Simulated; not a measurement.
# GaN (F-43m): H_i (antibonding, by N), q = +1, part 2 of 2

How does the lattice of GaN (F-43m) respond to H_i (antibonding, by N) at charge +1, and which states lie at the filling edge? The model is a cell of 54 host atoms with 1 H put in.

Plane-wave PAW DFT, r2SCAN; relaxation and single points of a defect supercell at fixed charge in a uniform background.

So far: The structure; Relaxation, r2SCAN.

**3. Levels and charges at this geometry**

Level of this step: plane-wave PAW DFT, r2SCAN; single point of a charged defect supercell on the structure relaxed with r2SCAN; PAW set soft_1.

This run also reports how far each state near the gap is spread.

File qp1.point/input.yaml:

```yaml
crystal:
  checkpoint: "../qp1.relax.run"
  host: checkpoint
total_charge: 1
basis:
  ecutwfc: 500
  xc_grid: 2
hamiltonian:
  xc: r2scan
  pseudopotentials: { kind: paw, paw: { folder: soft_1 } }
kpoints:
  mp_grid: { grid: [2, 2, 2], shift: [0.5, 0.5, 0.5] }
scf:
  occupations: { method: fixed }
  max_iter: 80
output:
  forces: true
  eigenvalues: true
  charged_corrections:
    epsilon: 6.0
    static_epsilon: 10.56
    defect_position: [0.460735, 0.284462, 0.460735]
  eigenstates: { localisation: true }
  populations: true
  band_densities: [{ bands: [v1, v1] }, { bands: [c1, c1] }]
  write_density: true
  write_potential: true
  volumetric_format: npy
checkpoint:
  read: "../qp1.relax.run"
  write: "../qp1.point.run"
  compress: false
  write_wavefunctions: false
  write_every: 100000
```

Launch:

```console
$ dft run input.yaml --threads 4 --pin off --max-ram 15073MiB --backend cpu --events-out ev --progress --plain --runs-dir out
```

Numbers of over 12 decimals in the logs are rounded to 6 here.

The program printed:

```text
[...]
crystal.checkpoint: the structure is that of <dir>, a `relax` run, at its step 6: its result, under r2scan at a charge of 1 e; 55 atoms read, 0 with a starting moment; crystal.structure_sha256 for this input is
[...]
Crystal: 55 atoms, lattice volume = 614.353 Å³
Basis set: ecut = 500 eV, 15593 PW (Γ), exchange–correlation on 144×144×144 points (8 copies of the dense FFT grid, shifted against one another)
Bands: 298, of which v1, the nominal top of the filled ones, is band 243 counted from 1 (242 counted from 0)
Symmetry: 1 space group operations
[...]
k-points: 4 of 8 (time reversal used)
[...]
Stability of the state it starts from, as read at its close in the unpolarized treatment: not read negative (Ritz values of 1 − χ₀K, real part plus size of imaginary part, from 0.97 to 1.4, by its mixing steps under no symmetry)
[...]
SCF iter   1: F=—  HF=-112787.698427 eV  |F-HF|=—  |Δ(HF+E_count)|=         —  Δρ=7.30e-7  dr2=3.49e-9  dr2_τ=3.13e-10  ethr=2.27e-12  ⟨swp⟩=3.0  Hψ=2933  notcnv=0
[...]
SCF iter   2: F=-112787.698427 eV  HF=-112787.698427 eV  |F-HF|=8.44e-10  |Δ(HF+E_count)|=   1.37e-9  Δρ=4.98e-7  dr2=1.66e-9  dr2_τ=3.36e-11  ethr=1.00e-12  ⟨swp⟩=6.0  Hψ=5262  notcnv=0
SCF 1 converged in 2 iterations: F = -112787.698427 eV  dr2 = 1.66e-9
[...]
SCF converged after 2 iterations
Free energy (F): -112787.698427 eV
[...]
Internal energy: -112787.698427 eV  (E = F + TS)
E sigma→0 (E₀):  -112787.698427 eV
Fermi energy:    9.390308 eV
[...]
--- Forces (eV/Å), atoms counted from 1 ---
  atom   1  Ga     0.00003388    -0.00047609     0.00014531
  atom   2  N      0.00004132     0.00018053     0.00009425
  [... 19 atoms left out ...]
  atom  22  N     -0.00089517     0.00168910    -0.00075700
  [... 1 atom left out ...]
  atom  24  N      0.00009542     0.00232962    -0.00198925
  [... 2 atoms left out ...]
  atom  27  Ga     0.00058896     0.00236850     0.00071737
  atom  28  N      0.01538182    -0.01916689     0.01641675
  atom  29  Ga    -0.00144857     0.00041698    -0.00024708
  [... 9 atoms left out ...]
  atom  39  Ga     0.00299137    -0.00039689     0.00031506
  atom  40  N     -0.00187740     0.00191504    -0.00037733
  atom  41  Ga     0.00019721    -0.00300952     0.00017829
  [... 3 atoms left out ...]
  atom  45  Ga    -0.00002280     0.00029667    -0.00195726
  [... 9 atoms left out ...]
  atom  55  H     -0.01832690     0.01773450    -0.01832788
  max |Σ_I F_I| component: 6.73e-3 eV/Å
--- Charged-cell corrections in eV (Makov–Payne, q = +1.000 e, ε = 6.000 of the electrons, 10.560 with the ions) ---
[...]
E_corr1          = +0.407697  (monopole, q²α_M/2εL)
  F Makov-Payne    = n/a  (the rows are of the electrons' constant alone; dft place-levels tells what screens the charge)
[...]
--- Band table (eV) ---
[...]
[... further k-points left out ...]
--- Löwdin populations: 55 sites ---
  site symbol       q [e]
     0     Ga     12.1507
     1      N      5.7958
  [... 19 atoms left out ...]
    21      N      5.8024
  [... 1 atom left out ...]
    23      N      5.8024
  [... 2 atoms left out ...]
    26     Ga     12.1415
    27      N      5.7923
    28     Ga     12.1418
  [... 9 atoms left out ...]
    38     Ga     12.1606
    39      N      5.8024
    40     Ga     12.1606
  [... 3 atoms left out ...]
    44     Ga     12.1418
  [... 9 atoms left out ...]
    54      H      0.6830
  spilling = 0.001651 (of n_electrons = 486.000000)
--- Band densities, each state counted as filled ---
  window                                       electrons  max residual (eV)  cut levels
  bands: [v1, v1]                               2.000000             1.5e-9           0
  bands: [c1, c1]                               2.000000             8.9e-6           0
```

It took 55 s on 4 threads of Arm Neoverse V1, shared host; peak memory 4.3 GiB; 3.6 min of CPU time.

From eigenstates.tsv, first k-point; energies on the run's zero. The participation number counts the atoms that a state is spread over, of 55; bands count from 0.

```tsv
spin	band	energy (eV)	occupation	participation	largest share on	share
both	237	8.682	2.00	31.5	N2	0.06
both	238	8.694	2.00	32.8	N18	0.04
both	239	8.911	2.00	35.1	N54	0.04
both	240	8.924	2.00	36.5	N2	0.04
both	241	9.368	2.00	32.0	N6	0.05
both	242	9.390	2.00	34.0	N42	0.04
both	243	12.263	0.00	53.6	Ga33	0.03
both	244	13.824	0.00	21.5	Ga33	0.15
both	245	14.011	0.00	50.9	Ga27	0.04
both	246	14.120	0.00	50.3	Ga7	0.03
both	247	14.141	0.00	50.9	Ga33	0.03
```

Under r2SCAN at the first k-point of a 2×2×2 shifted mesh, the highest filled state is spread over 34 of 55 atoms, and the lowest empty one, 2.87 eV above it, is spread over 54 of 55 atoms.

Löwdin populations of the atoms near the centre, and their excess over far atoms of the same element, which can also hold differences between inequivalent host sites (the log counts sites from 0):

```tsv
atom	distance from the centre (Å)	electrons	excess
H55	0.15	0.683	-
N28	0.88	5.792	-0.004
Ga45	2.02	12.142	-0.008
Ga29	2.02	12.142	-0.008
Ga27	2.03	12.141	-0.008
N40	2.41	5.802	0.006
N24	2.41	5.802	0.006
N22	2.42	5.802	0.006
```

Smooth density of the highest filled band in the ac plane at fractional y = 0.284, through the centre, with atoms of Ga and H within 0.45 Å of it.

Values in units of 1e-3 Å⁻³, 13 rows by 16 columns, each cell a mean:
```
0.6 0.6 0.1 0.1 0.0 0.3 0.8 0.2 0.1 0.1 0.2 1.0 0.6 0.1 0.1 0.1
0.7 1.4 0.9 0.2 0.0 0.3 0.9 0.9 0.3 0.0 0.3 1.2 1.7 0.7 0.1 0.1
0.3 1.7 2.7 1.0 0.2 0.2 0.7 2.2 1.7 0.4 0.3 0.7 2.7 2.6 0.7 0.3
2.2 0.3 1.1 1.1 0.4 1.8 0.6 0.8 1.6 0.6 2.2 1.3 0.5 1.7 1.0 1.2
2.1 1.1 0.2 0.2 0.1 0.6 0.7 0.2 0.3 0.2 0.7 2.2 0.7 0.2 0.3 0.2
0.6 1.1 0.5 0.1 0.0 0.2 0.5 0.2 0.0 0.0 0.2 0.9 1.0 0.2 0.0 0.1
0.6 2.1 2.0 0.6 0.1 0.2 0.8 1.2 0.3 0.1 0.2 1.0 2.4 1.5 0.3 0.1
0.9 0.4 1.3 1.1 0.6 0.7 0.1 0.6 1.0 0.3 0.6 0.5 0.7 1.5 0.7 0.8
3.1 0.7 0.2 0.4 0.2 1.8 1.0 0.2 0.4 0.2 0.5 2.0 0.2 0.3 0.3 0.4
0.5 0.8 0.3 0.0 0.0 0.2 0.6 0.3 0.1 0.0 0.1 0.4 0.4 0.1 0.0 0.1
1.0 2.8 2.3 0.6 0.1 0.3 1.1 1.6 0.7 0.1 0.2 1.1 2.1 1.1 0.2 0.1
0.4 1.5 3.4 1.9 0.5 0.4 0.4 1.9 2.1 0.6 0.7 0.4 1.7 2.4 0.7 0.4
3.3 0.5 0.8 1.2 0.4 3.0 1.1 0.4 1.1 0.5 2.2 2.4 0.3 0.8 0.6 0.8
```
Columns run along a (9.5 Å), rows up along c (9.5 Å). Atoms in or near the plane, at fractional coordinates: Ga at (0.00, 0.00), Ga at (0.00, 0.33), Ga at (0.00, 0.67), Ga at (0.33, 0.00), Ga at (0.32, 0.32), Ga at (0.32, 0.68), Ga at (0.67, 0.00), Ga at (0.68, 0.32), Ga at (0.67, 0.67), H at (0.47, 0.47).

Smooth density of the lowest empty band in the ac plane at fractional y = 0.284, through the centre, with atoms of Ga and H within 0.45 Å of it.

Ten even steps from '_' (-0.01 × 1e-2 Å⁻³) to '@' (1.14 × 1e-2 Å⁻³), each cell a mean:
```
::::======----====--::====----::----::::------::::--==
--::::--==========--::--------------::::::::----------
::......::--====--::......::------::....__....::----::
..________::--====::..______..::--::..________..::--::
::..________::====--..________::----::..________..----
--..________..------::..______..::----..________..::--
..::::..____..--..__--::..____..::::..::....____..::::
__..--::....::--==..--==--::....::::__..--::......::::
::::--==------========++==----::----::::------::::----
::::::------------------------------::::::::----------
........::----==--::....::::------::........::::----::
..________..--==--::..----::::------..________..------
::..________::====--::==@@**::::====::..______..::====
==::..______..==++++--::==++::::--++==::..______..--==
::--::..__....----====--::::..::--==----::..__....::::
__..==--::::::--..__--++==::::::--==..__----::::::----
--::==++==========..--++++==----======::::======--====
--::::--====++++==------========--------::--========--
::......::--======::......::--------::......::--====--
..________..--====::..______..------..________::--==--
::..________::====--..________::----::..______..::====
==::________..--====::..______..::==--::________..--==
::--::..____..::::::--::..____..::::::::::..____..::::
__..----::..::--::__..==--::..::::::__..--::....::--::
```
Columns run along a (9.5 Å), rows up along c (9.5 Å). Atoms in or near the plane, at fractional coordinates: Ga at (0.00, 0.00), Ga at (0.00, 0.33), Ga at (0.00, 0.67), Ga at (0.33, 0.00), Ga at (0.32, 0.32), Ga at (0.32, 0.68), Ga at (0.67, 0.00), Ga at (0.68, 0.32), Ga at (0.67, 0.67), H at (0.47, 0.47).

Electrostatic potential energy in the ac plane at fractional y = 0.284, through the centre, with atoms of Ga and H within 0.45 Å of it. With pseudopotentials it is smooth inside the atoms' cores, unlike the true potential.

Ten even steps from '0' (-1 eV) to '9' (32 eV), each cell a mean:
```
562023321562023321562023321
000023332000123332000123332
322233333322333333322233333
343333323333343333343343333
234433100133443211234443211
013343113202343101013343101
831343128940243116831343116
982133214971133215982133215
562033320220033321462023321
000133332100133332100123332
322333333322233333322333333
343343333321023333343343333
234443222220002322233443211
013333100012001200012343101
831333126511222203740233116
982133118960233312994023215
562023212761133320485013321
000023321010133332111013332
322233333222233333321223333
343343333333343333333333333
234443211233443211234443211
013343101013343101013343101
831343117831343116731343116
982133215982133215982133215
```
Columns run along a (9.5 Å; values clipped at the 3rd and 97th percentile), rows up along c (9.5 Å). Atoms in or near the plane, at fractional coordinates: Ga at (0.00, 0.00), Ga at (0.00, 0.33), Ga at (0.00, 0.67), Ga at (0.33, 0.00), Ga at (0.32, 0.32), Ga at (0.32, 0.68), Ga at (0.67, 0.00), Ga at (0.68, 0.32), Ga at (0.67, 0.67), H at (0.47, 0.47).

From the caveats of place-levels on the r2SCAN run of this state at a 2×2×2 shifted mesh, each cut to its opening words:

- charge +1: it parts from the run at its places by a charge that spreads by about 3.5 Å along one vector (1.3 Å or more is wide), by its potential at epsilon 6, taken for [...]

**4. Outcome**

```
charge                                                                 : +1
total moment                                                           : none, the run has no spin polarisation
energy gained in the first finished relaxation of this state as set up : 2.65 eV, from the start as set up
largest displacement from the places given at the start                : 0.15 Å
neighbours of H55                                                      : N 1.03, Ga 2.06, Ga 2.06, Ga 2.06, N 2.32, N 2.32, N 2.32 Å
highest filled state at the first k-point                              : spread over 34 of 55 atoms
lowest empty state at the first k-point                                : 2.87 eV above it, spread over 54 of 55 atoms
```

**Reading.** At charge +1 the cell relaxes by 2.65 eV from its start (a figure that depends in part on that start) in its first finished relaxation; after the last one (r2SCAN) atoms stand up to 0.15 Å from the places given at the start; at the first k-point the highest filled state is spread over 34 of 55 atoms and the lowest empty one lies 2.87 eV above it. place-levels (r2SCAN) holds charge +1 at 0 μB, and puts (+1/0) at 2.21 eV (with band filling) above the valence top, with a gap of 2.17 eV. The energy fell by 2.649 eV from the randomly displaced start; against the sites as typed, H55 ends farthest off, by 0.15 Å, once the mean shift is taken out. Against a neutral run at the same places, place-levels reads the difference in charge as wide (3.50 Å where it is widest against the cell, wide from 1.35 Å); the carrier so read can be that of either run. Limits: r2SCAN makes the gap too small and tends to spread out bound carriers.

[Logs are printed without paths, hosts, clocks, repeated set-up lines and the standing remarks that a program may print on its own settings, such as how far it seeks lower states.]

[Hosts, paths, dates, database ids (printed as entryN), source tags and the programs' standing remarks are cut or masked in the printed files.]

[A defect's name tells the site on which it was built; relaxed atoms can leave that site.]

[For some hosts the program warned that the k-mesh of the response run may be too coarse for force constants and the static dielectric constant; such warnings are not shown here.]
